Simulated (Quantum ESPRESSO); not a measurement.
# Moments of VAu4 from a parallel start

Does VAu4 keep a moment from a parallel start?

Method: PBE; plane waves with GBRV 1.5 PBE potentials, no spin-orbit coupling, in Quantum ESPRESSO 7.5.

### 1. The structure

The structure is tetragonal, space group I4/m (No. 87). Conventional cell: a = 6.491 Å, b = 6.491 Å, c = 4.030 Å, α = 90.00°, β = 90.00°, γ = 90.00°. V has 12 Au at 2.86 to 2.90 Å nearest. Nearest to Au lie 9 Au at 2.83 to 2.98 Å and 3 V at 2.86 to 2.90 Å. Farther neighbours are not listed.

The cell comes from Materials Project 2023-11-01, a database of computed structures, and need not be the stable phase.

### 2. Run 1 (ferro +)

The signs are those of the starting moments on the seeded atoms, the atoms that are given a moment.

Contents of pw.in:

```
&CONTROL
  calculation = 'scf'
  prefix = 'pwscf'
  outdir = './tmp'
  pseudo_dir = './pseudo'
  disk_io = 'nowf'
/
&SYSTEM
  ibrav = 0
  celldm(1) = 8
  nat = 5
  ntyp = 2
  ecutwfc = 40
  ecutrho = 280
  nbnd = 39
  occupations = 'smearing'
  smearing = 'fd'
  degauss = 0.00999582
  nspin = 2
  starting_magnetization(1) = 0.1154
  starting_magnetization(2) = 0
/
&ELECTRONS
  conv_thr = 1d-08
  electron_maxstep = 150
  mixing_beta = 0.3
/
ATOMIC_SPECIES
V      50.9415 v_pbe_v1.4.uspp.F.UPF
Au    196.9666 au_pbe_v1.uspp.F.UPF
CELL_PARAMETERS alat
  -0.7666442138452    0.7666442138452    0.4759813864059
   0.7666442138452   -0.7666442138452    0.4759813864059
   0.7666442138452    0.7666442138452   -0.4759813864059
ATOMIC_POSITIONS crystal
V       0.0000000000    0.0000000000    0.0000000000
Au      0.6034164200    0.2047435500    0.8081599700
Au      0.3965835800    0.7952564500    0.1918400300
Au      0.2047435500    0.3965835800    0.6013271300
Au      0.7952564500    0.6034164200    0.3986728700
K_POINTS automatic
8 8 8 0 0 0
```

Launch:

```
OMP_NUM_THREADS=1 mpirun -n 4 pw.x -nk 4 -in pw.in > pw.out
```

The program printed:

```text
Program PWSCF v.7.5 starts

     Message from routine setup:
     using ibrav=0 with symmetry is DISCOURAGED, use correct ibrav instead

     K-points division:     npool     =       4
     Subspace diagonalization in iterative solution of the eigenvalue problem:

     G-vector sticks info
     --------------------
     sticks:   dense  smooth     PW     G-vecs:    dense   smooth      PW
     Sum        1479     841    285                45353    19571    3949

     Using Slab Decomposition

     bravais-lattice index     =            0
     lattice parameter (alat)  =       8.0000  a.u.
     unit-cell volume          =     572.9380 (a.u.)^3
     number of atoms/cell      =            5
     number of atomic types    =            2
     number of electrons       =        57.00
     number of Kohn-Sham states=           39
     kinetic-energy cutoff     =      40.0000  Ry
     charge density cutoff     =     280.0000  Ry
     scf convergence threshold =      1.0E-08
     mixing beta               =       0.3000
     number of iterations used =            8  plain     mixing
     Exchange-correlation= SLA  PW   PBE  PBE
                           (   1   4   3   4   0   0   0)

     celldm(1)=   8.000000  celldm(2)=   0.000000  celldm(3)=   0.000000
     celldm(4)=   0.000000  celldm(5)=   0.000000  celldm(6)=   0.000000

     crystal axes: (cart. coord. in units of alat)
               a(1) = (  -0.766644   0.766644   0.475981 )
               a(2) = (   0.766644  -0.766644   0.475981 )
               a(3) = (   0.766644   0.766644  -0.475981 )

     reciprocal axes: (cart. coord. in units 2 pi/alat)
               b(1) = ( -0.000000  0.652193  1.050461 )
               b(2) = (  0.652193 -0.000000  1.050461 )
               b(3) = (  0.652193  0.652193  0.000000 )

     PseudoPot. # 1 for V  read from file:
     v_pbe_v1.4.uspp.F.UPF
     Pseudo is Ultrasoft + core correction, Zval = 13.0
     Generated by new atomic code, or converted to UPF format
     Using radial grid of  853 points,  6 beta functions with:
                l(1) =   0
                l(2) =   0
                l(3) =   1
                l(4) =   1
                l(5) =   2
                l(6) =   2
     Q(r) pseudized with  8 coefficients,  rinner =    1.100   1.100   1.100
                                                       1.100   1.100

     PseudoPot. # 2 for Au read from file:
     au_pbe_v1.uspp.F.UPF
     Pseudo is Ultrasoft + core correction, Zval = 11.0
     Generated by new atomic code, or converted to UPF format
     Using radial grid of  985 points,  7 beta functions with:
                l(1) =   0
                l(2) =   0
                l(3) =   1
                l(4) =   1
                l(5) =   2
                l(6) =   2
                l(7) =   3
     Q(r) pseudized with  6 coefficients,  rinner =    1.900   1.900   1.900
                                                       1.900   1.900   1.900
                                                       1.900

     atomic species   valence    mass     pseudopotential
     V                13.00    50.94150     V ( 1.00)
     Au               11.00   196.96660     Au( 1.00)

     Starting magnetic structure
     atomic species   magnetization
     V               0.115
     Au              0.000

      8 Sym. Ops., with inversion, found

   Cartesian axes

     site n.     atom                  positions (alat units)
         1        V      tau(   1) = (   0.0000000   0.0000000   0.0000000  )
         2        Au     tau(   2) = (   0.3139309   0.9252114  -0.0000000  )
         3        Au     tau(   3) = (   0.4527133  -0.1585672   0.4759814  )
         4        Au     tau(   4) = (   0.6080770   0.3139309  -0.0000000  )
         5        Au     tau(   5) = (   0.1585672   0.4527133   0.4759814  )

     number of k points=    78  Fermi-Dirac smearing, width (Ry)=  0.0100
                       cart. coord. in units 2pi/alat
        k(    1) = (   0.0000000   0.0000000   0.0000000), wk =   0.0019531
        k(    2) = (   0.0815241   0.0815241   0.0000000), wk =   0.0078125
        k(    3) = (   0.1630483   0.1630483   0.0000000), wk =   0.0078125
        k(    4) = (   0.2445724   0.2445724   0.0000000), wk =   0.0078125
        k(    5) = (  -0.3260965  -0.3260965   0.0000000), wk =   0.0039062
        [... 73 further k-points ...]

     Dense  grid:    45353 G-vectors     FFT dimensions: (  54,  54,  54)

     Smooth grid:    19571 G-vectors     FFT dimensions: (  40,  40,  40)

     Generating pointlists ...
     new r_m :   0.2788 (alat units)  2.2300 (a.u.) for type    1
     new r_m :   0.2761 (alat units)  2.2085 (a.u.) for type    2

     Initial potential from superposition of free atoms

     starting charge      56.9983, renormalised to      57.0000

     negative rho (up, down):  4.513E-04 3.572E-04
     Starting wfcs are   46 randomized atomic wfcs

     Self-consistent Calculation

     iteration #  1     ecut=    40.00 Ry     beta= 0.30
     Davidson diagonalization with overlap
     ethr =  1.00E-02,  avg # of iterations =  3.9

     negative rho (up, down):  2.024E-04 4.030E-04

     total energy              =    -603.91481270 Ry
     estimated scf accuracy    <       2.94540741 Ry

     total magnetization       =     2.17 Bohr mag/cell
     absolute magnetization    =     2.27 Bohr mag/cell

     iteration #  2     ecut=    40.00 Ry     beta= 0.30
     Davidson diagonalization with overlap
     ethr =  5.17E-03,  avg # of iterations =  2.2

     negative rho (up, down):  2.913E-04 4.672E-04

     total energy              =    -604.80174510 Ry
     estimated scf accuracy    <       5.64021782 Ry

     total magnetization       =     0.14 Bohr mag/cell
     absolute magnetization    =     0.16 Bohr mag/cell

     iteration #  3     ecut=    40.00 Ry     beta= 0.30
     Davidson diagonalization with overlap
     ethr =  5.17E-03,  avg # of iterations =  1.8

     negative rho (up, down):  2.989E-04 8.377E-04

     total energy              =    -604.85205362 Ry
     estimated scf accuracy    <       0.53769048 Ry

     total magnetization       =     1.21 Bohr mag/cell
     absolute magnetization    =     1.27 Bohr mag/cell

     [... further iterations left out ...]

     iteration # 17     ecut=    40.00 Ry     beta= 0.30
     Davidson diagonalization with overlap
     ethr =  6.77E-10,  avg # of iterations =  2.0

     negative rho (up, down):  2.011E-05 1.472E-03

     total energy              =    -605.03973715 Ry
     estimated scf accuracy    <       0.00000004 Ry

     total magnetization       =     2.03 Bohr mag/cell
     absolute magnetization    =     2.26 Bohr mag/cell

     iteration # 18     ecut=    40.00 Ry     beta= 0.30
     Davidson diagonalization with overlap
     ethr =  7.23E-11,  avg # of iterations =  2.0

     negative rho (up, down):  2.015E-05 1.472E-03

     total energy              =    -605.03973717 Ry
     estimated scf accuracy    <       0.00000002 Ry

     total magnetization       =     2.03 Bohr mag/cell
     absolute magnetization    =     2.26 Bohr mag/cell

     iteration # 19     ecut=    40.00 Ry     beta= 0.30
     Davidson diagonalization with overlap
     ethr =  3.17E-11,  avg # of iterations =  2.6

     negative rho (up, down):  2.007E-05 1.472E-03

     total energy              =    -605.03973717 Ry
     estimated scf accuracy    <       0.00000001 Ry

     total magnetization       =     2.03 Bohr mag/cell
     absolute magnetization    =     2.26 Bohr mag/cell

     iteration # 20     ecut=    40.00 Ry     beta= 0.30
     Davidson diagonalization with overlap
     ethr =  2.24E-11,  avg # of iterations =  3.1

     negative rho (up, down):  2.010E-05 1.472E-03

     Magnetic moment per site  (integrated on atomic sphere of radius R)
     atom   1 (R=0.279)  charge= 11.4960  magn=  1.9162
     atom   2 (R=0.276)  charge=  9.2542  magn= -0.0019
     atom   3 (R=0.276)  charge=  9.2542  magn= -0.0019
     atom   4 (R=0.276)  charge=  9.2542  magn= -0.0019
     atom   5 (R=0.276)  charge=  9.2542  magn= -0.0019

     End of self-consistent calculation

     Number of k-points >= 100: set verbosity='high' to print the bands.

     the Fermi energy is    15.3775 ev

!    total energy              =    -605.03973718 Ry
     estimated scf accuracy    <          5.1E-09 Ry
     smearing contrib. (-TS)   =      -0.01922536 Ry
     internal energy E=F+TS    =    -605.02051183 Ry

     The total energy is F=E-TS. E is the sum of the following terms:
     one-electron contribution =     -18.12240930 Ry
     hartree contribution      =      68.67091178 Ry
     xc contribution           =    -268.61245222 Ry
     ewald contribution        =    -386.95656208 Ry

     total magnetization       =     2.03 Bohr mag/cell
     absolute magnetization    =     2.26 Bohr mag/cell

     convergence has been achieved in  20 iterations

=------------------------------------------------------------------------------=
   JOB DONE.
=------------------------------------------------------------------------------=
```

Run time: 2.3 min. Hardware: 4 MPI ranks of Arm Neoverse V2, shared host; peak memory 0.91 GiB; 9.1 min of CPU time.

Spin moment in the atom's sphere by atom:

```
atom  spin moment in the atom's sphere (μB)
  V1                                   1.92
 Au2                                   0.00
 Au3                                   0.00
 Au4                                   0.00
 Au5                                   0.00
```

This step gave:

```
smearing term TS       : 0.2616 eV
magnetization          : 2.027 μB
absolute magnetization : 2.256 μB
final state            : ferromagnetic
```

### 3. Run 2, typed as no spin polarisation

Changes to pw.in since step 2:

```diff
@@ -14,3 +14,3 @@
   ecutrho = 280
-  nbnd = 39
+  nbnd = 38
   occupations = 'smearing'
@@ -18,5 +18,2 @@
   degauss = 0.00999582
-  nspin = 2
-  starting_magnetization(1) = 0.1154
-  starting_magnetization(2) = 0
 /
```

The program printed:

```text
[banner, memory and clock lines left out]
Program PWSCF v.7.5 starts

     Message from routine setup:
     using ibrav=0 with symmetry is DISCOURAGED, use correct ibrav instead

     bravais-lattice index     =            0
     lattice parameter (alat)  =       8.0000  a.u.
     unit-cell volume          =     572.9380 (a.u.)^3
     number of atoms/cell      =            5
     number of atomic types    =            2
     number of electrons       =        57.00
     number of Kohn-Sham states=           38
     kinetic-energy cutoff     =      40.0000  Ry
     charge density cutoff     =     280.0000  Ry
     scf convergence threshold =      1.0E-08
     mixing beta               =       0.3000
     number of iterations used =            8  plain     mixing
     Exchange-correlation= SLA  PW   PBE  PBE
                           (   1   4   3   4   0   0   0)

     celldm(1)=   8.000000  celldm(2)=   0.000000  celldm(3)=   0.000000
     celldm(4)=   0.000000  celldm(5)=   0.000000  celldm(6)=   0.000000

     crystal axes: (cart. coord. in units of alat)
               a(1) = (  -0.766644   0.766644   0.475981 )
               a(2) = (   0.766644  -0.766644   0.475981 )
               a(3) = (   0.766644   0.766644  -0.475981 )

     reciprocal axes: (cart. coord. in units 2 pi/alat)
               b(1) = ( -0.000000  0.652193  1.050461 )
               b(2) = (  0.652193 -0.000000  1.050461 )
               b(3) = (  0.652193  0.652193  0.000000 )

     PseudoPot. # 1 for V  read from file:
     v_pbe_v1.4.uspp.F.UPF
     Pseudo is Ultrasoft + core correction, Zval = 13.0

     PseudoPot. # 2 for Au read from file:
     au_pbe_v1.uspp.F.UPF
     Pseudo is Ultrasoft + core correction, Zval = 11.0

     atomic species   valence    mass     pseudopotential
     V                13.00    50.94150     V ( 1.00)
     Au               11.00   196.96660     Au( 1.00)

      8 Sym. Ops., with inversion, found

   Cartesian axes

     site n.     atom                  positions (alat units)
         1        V      tau(   1) = (   0.0000000   0.0000000   0.0000000  )
         2        Au     tau(   2) = (   0.3139309   0.9252114  -0.0000000  )
         3        Au     tau(   3) = (   0.4527133  -0.1585672   0.4759814  )
         4        Au     tau(   4) = (   0.6080770   0.3139309  -0.0000000  )
         5        Au     tau(   5) = (   0.1585672   0.4527133   0.4759814  )

     number of k points=    78  Fermi-Dirac smearing, width (Ry)=  0.0100
                       cart. coord. in units 2pi/alat
        k(    1) = (   0.0000000   0.0000000   0.0000000), wk =   0.0039062
        k(    2) = (   0.0815241   0.0815241   0.0000000), wk =   0.0156250
        k(    3) = (   0.1630483   0.1630483   0.0000000), wk =   0.0156250
        k(    4) = (   0.2445724   0.2445724   0.0000000), wk =   0.0156250
        k(    5) = (  -0.3260965  -0.3260965   0.0000000), wk =   0.0078125
        [... 73 further k-points ...]

     Dense  grid:    45353 G-vectors     FFT dimensions: (  54,  54,  54)

     Smooth grid:    19571 G-vectors     FFT dimensions: (  40,  40,  40)

     Initial potential from superposition of free atoms

     starting charge      56.9983, renormalised to      57.0000

     negative rho (up, down):  8.085E-04 0.000E+00
     Starting wfcs are   46 randomized atomic wfcs

     Self-consistent Calculation

     iteration #  1     ecut=    40.00 Ry     beta= 0.30
     Davidson diagonalization with overlap
     ethr =  1.00E-02,  avg # of iterations =  3.4

     negative rho (up, down):  6.147E-04 0.000E+00

     total energy              =    -603.88980358 Ry
     estimated scf accuracy    <       2.94769510 Ry

     iteration #  2     ecut=    40.00 Ry     beta= 0.30
     Davidson diagonalization with overlap
     ethr =  5.17E-03,  avg # of iterations =  2.4

     negative rho (up, down):  7.673E-04 0.000E+00

     total energy              =    -604.82072148 Ry
     estimated scf accuracy    <       5.60226807 Ry

     [... further iterations left out ...]

     iteration # 13     ecut=    40.00 Ry     beta= 0.30
     Davidson diagonalization with overlap
     ethr =  8.08E-10,  avg # of iterations =  4.0

     negative rho (up, down):  8.656E-04 0.000E+00

     total energy              =    -605.02066912 Ry
     estimated scf accuracy    <       0.00000004 Ry

     iteration # 14     ecut=    40.00 Ry     beta= 0.30
     Davidson diagonalization with overlap
     ethr =  7.57E-11,  avg # of iterations =  3.4

     negative rho (up, down):  8.656E-04 0.000E+00

     End of self-consistent calculation

     [... lines left out ...]
     the Fermi energy is    15.5323 ev

!    total energy              =    -605.02066913 Ry
     estimated scf accuracy    <          1.4E-09 Ry
     smearing contrib. (-TS)   =      -0.02640452 Ry
     internal energy E=F+TS    =    -604.99426461 Ry

     The total energy is F=E-TS. E is the sum of the following terms:
     one-electron contribution =     -17.90697939 Ry
     hartree contribution      =      68.34789783 Ry
     xc contribution           =    -268.47862096 Ry
     ewald contribution        =    -386.95656208 Ry

     convergence has been achieved in  14 iterations
```

The job ended after 52 s (4 MPI ranks; peak memory 0.74 GiB).

Numbers from this step:

| Property | Result |
| --- | --- |
| smearing term TS | 0.3593 eV |
| final state | non-magnetic (no spin polarisation) |

### 4. An input with a fault

As a test, an input with a fault in it is run.

Contents of pw.in:

```
&CONTROL
  calculation = 'scf'
  prefix = 'pwscf'
  outdir = './tmp'
  pseudo_dir = './pseudo'
  disk_io = 'nowf'
/
&SYSTEM
  ibrav = 0
  nat = 5
  ntyp = 2
  ecutwfc = 40
  ecutrho = 280
  nbnd = 39
  occupations = 'smearing'
  smearing = 'fd'
  degauss = 0.00999582
  nspin = 2
  tot_magnetization = 400
  starting_magnetization(1) = 0.1154
  starting_magnetization(2) = 0
/
&ELECTRONS
  conv_thr = 1d-08
  electron_maxstep = 75
  mixing_beta = 0.3
/
ATOMIC_SPECIES
V      50.9415 v_pbe_v1.4.uspp.F.UPF
Au    196.9666 au_pbe_v1.uspp.F.UPF
CELL_PARAMETERS angstrom
  -3.2455251747    3.2455251747    2.0150280200
   3.2455251747   -3.2455251747    2.0150280200
   3.2455251747    3.2455251747   -2.0150280200
ATOMIC_POSITIONS crystal
V       0.0000000000    0.0000000000    0.0000000000
Au      0.6034164200    0.2047435500    0.8081599700
Au      0.3965835800    0.7952564500    0.1918400300
Au      0.2047435500    0.3965835800    0.6013271300
Au      0.7952564500    0.6034164200    0.3986728700
K_POINTS automatic
8 8 8 0 0 0
```

The program printed:

```text
     [... lines left out ...]
Program PWSCF v.7.5 starts
     [... lines left out ...]
     Error in routine setup (1):
     too few spin up bands
 %%%%%%%%%%%%%%%%%%%%%%%%%%%%%%%%%%%%%%%%%%%%%%%%%%%%%%%%%%%%%%%%%%%%%%%%%%%%%%
     stopping ...
```

Run time: 0.64 s. Hardware: 4 MPI ranks; peak memory 0.05 GiB.

The program refused the input before any cycle.

The program's message: “setup (1): too few spin up bands”

The fault put into the input: tot_magnetization larger than the electron count.

### 5. The states side by side

An order is kept where moments of 0.15 μB or more survive with the typed signs; meshes match where a doubled cell samples the same k points as the first cell.

Orders:

```
               start    final state  typed order kept  energy over the lowest (meV a seeded atom)  largest site moment (μB)  net moment (μB a cell of the first run)  mesh matched  CPU time (s)
             ferro +  ferromagnetic               yes                                           0                     1.916                                    2.027           yes         548.2
no spin polarisation   non-magnetic                 -                                       259.4                         0                                        0           yes         206.1
```

### 6. Outcome

| Quantity | Value |
| --- | --- |
| state found | ferromagnetic (from ferro +) |
| largest site moment | 1.92 μB |
| state without moments | 259 meV a seeded atom higher |

What this shows: No opposed start was run, so this says nothing of the order that the crystal takes. Energies are free energies at an electronic temperature of 1580 K, which lowers moments and differences where the moments are itinerant.

[Logs and program files are shortened in this print: banners, set-up blocks, solver, clock and traceback lines can be left out without a mark of their own.]

[Logs are printed without paths, hosts, clocks, repeated set-up lines and the standing remarks that a program may print on its own settings, such as how far it seeks lower states.]

[Hosts, paths, dates, database ids (printed as entryN), source tags and the programs' standing remarks are cut or masked in the printed files.]

[Where a cell is said to come from a database of computed structures, the database is the Materials Project.]
